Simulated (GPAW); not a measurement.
# Calculated records

Optical response of SiC (Moissanite). Symmetry: P6_3mc, No. 186, hexagonal system. Conventional cell: a = 3.076 Å, b = 3.076 Å, c = 5.048 Å, α = 90.00°, β = 90.00°, γ = 120.00°. Nearest to Si lie 4 C at 1.87 to 1.94 Å. C has 4 Si at 1.87 to 1.94 Å nearest. Farther neighbours are not listed. The calculation used DFT, PBE, plane-wave PAW (GPAW data sets), scalar-relativistic, RPA, optical limit (and 1 further level or step) in GPAW 26.7.0, with response mesh 12×12×7, line width 0.12 eV, local field cutoff 70 eV, cutoff 550 eV, RPA kernel in one of its runs. The electronic dielectric constant ε∞, mean over x, y and z (by symmetry where fewer were run) (RPA) is 6.76. The main peak of Im epsilon, first axis is 6.27 eV. It took 2 runs, 2.5 min in all on 1 thread of Arm Neoverse V1, shared host (the runs of this entry). At this level (PBE, RPA) SiC has a mean ε∞ = 6.76 and n = 2.57 at 1550 nm (E ∥ x), and Im ε peaks at 6.3 eV (E ∥ x). On the mesh the gap is 2.31 eV and the least direct gap 4.07 eV, so on this mesh the band edges lie at different points. Excitons and phonon-assisted transitions are missing; PBE gaps are as a rule too small, which pulls the onset down and ε∞ up. Distinct maxima of Im ε, read by a parabola through the highest points, lie at 6.27 eV (17), 7.36 eV (16) and 8.84 eV (10) for E ∥ x.

```xyz
4
Lattice="3.0760 0.0000 0.0000 -1.5380 2.6639 0.0000 0.0000 0.0000 5.0480" Properties=species:S:1:pos:R:3 pbc="T T T"
Si    1.5380    0.8880    2.5240
Si    0.0000    1.7759    0.0000
C     1.5380    0.8880    4.4675
C     0.0000    1.7759    1.9435
```

[Machine, clock and banner lines and Python warnings are left out of the logs.]

[Logs are printed without paths, hosts, clocks, repeated set-up lines and the standing remarks that a program may print on its own settings, such as how far it seeks lower states.]

[Hosts, paths, dates, database ids (printed as entryN), source tags and the programs' standing remarks are cut or masked in the printed files.]
